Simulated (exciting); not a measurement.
Consider LaSF, space group P4/nmm.

```xyz
6
Lattice="4.0438 0.0000 0.0000 0.0000 4.0438 0.0000 0.0000 0.0000 7.0041" Properties=species:S:1:pos:R:3 pbc="T T T"
La    0.0000    2.0219    5.3928
La    2.0219    0.0000    1.6113
S     0.0000    2.0219    2.4486
S     2.0219    0.0000    4.5555
F     2.0219    2.0219    0.0000
F     0.0000    0.0000    0.0000
```

Absorber: atom 3, with 1 La at 2.94 Å, 4 La at 2.98 Å, 4 F at 3.18 Å and 4 S at 3.55 Å (13-fold, site symmetry 4mm). Method: exciting, all-electron LAPW+lo, LDA, exchange and screened direct term (singlet BSE), 3×3×2 shifted k points, 63 conduction bands, |G+q| up to 3 bohr⁻¹, full RPA screening with nempty = 95, Lorentzian half width 0.45 eV.

Question: Predict the S K near-edge structure at this level.

Bound core exciton? Undecided on this mesh: the first bright state (over 5 % of the brightest) lies at -0.29 eV from the Kohn–Sham onset and at -0.68 eV from the lowest bare transition of its own mesh. Maxima (height): 1.1 eV (0.48), 3.1 eV (1.00), 7.6 eV (0.50), 9.1 eV (0.44), 13.1 eV (0.35), 16.1 eV (0.25) and 17.3 eV (0.25); 2 lower ones aren't listed.

Energy from the Kohn–Sham onset, core level to the lowest empty state found on the meshes used; Im ε in relative units:

```tsv
E (eV)	Im ε
-2.5	0.02
-2.0	0.03
-1.5	0.04
-1.0	0.05
-0.5	0.08
0.0	0.13
0.5	0.27
1.0	0.47
1.5	0.45
2.0	0.56
2.5	0.79
3.0	0.98
3.5	0.96
4.0	0.83
4.5	0.63
5.0	0.47
5.5	0.32
6.0	0.28
6.5	0.30
7.0	0.39
7.5	0.50
8.0	0.46
8.5	0.40
9.0	0.43
9.5	0.42
10.0	0.41
10.5	0.33
11.0	0.28
11.5	0.23
12.0	0.23
12.5	0.28
13.0	0.35
13.5	0.31
14.0	0.24
14.5	0.20
15.0	0.20
15.5	0.22
16.0	0.25
16.5	0.23
17.0	0.24
17.5	0.25
18.0	0.22
18.5	0.20
19.0	0.22
19.5	0.19
20.0	0.16
20.5	0.19
21.0	0.19
21.5	0.19
22.0	0.18
```

With 18 k points the binding energies are rough, and fine structure above the first lines is partly noise of the mesh. Exchange and the short-range direct term aren't converged in the kernel cutoff. The zero comes from the unshifted 4×4×2 ground-state mesh; it is exact only where the band minimum lies on that mesh. The Kohn–Sham onset, 2390 eV, is no photon energy (tabulated edge of the element: 2472 eV): the scale needs a rigid shift. No quasiparticle correction widens the gap or stretches the bands. Vibrations and energy-dependent lifetimes are left out. The structure is a published determination, not relaxed.

Wall times in the study that this comes from, which may hold more runs than are used here (exciting, LDA, LAPW, LaSF, 6 atoms), all on 4 MPI ranks of Arm Neoverse V1, shared host:

| run | k-mesh | empty bands | runs | wall time |
| --- | --- | --- | --- | --- |
| SCF | 4×4×2 | – | 2 | 45 to 54 s each |
| core-level BSE | 3×3×2 | 63 | 1 | 13 min |

Each time is that of one step. Some steps read the files of earlier runs, which need not all be listed here.

[Banner, clock and machine lines of the logs are left out without a mark of their own.]

[Logs are printed without paths, hosts, clocks, repeated set-up lines and the standing remarks that a program may print on its own settings, such as how far it seeks lower states.]

[Hosts, paths, dates, database ids (printed as entryN), source tags and the programs' standing remarks are cut or masked in the printed files.]
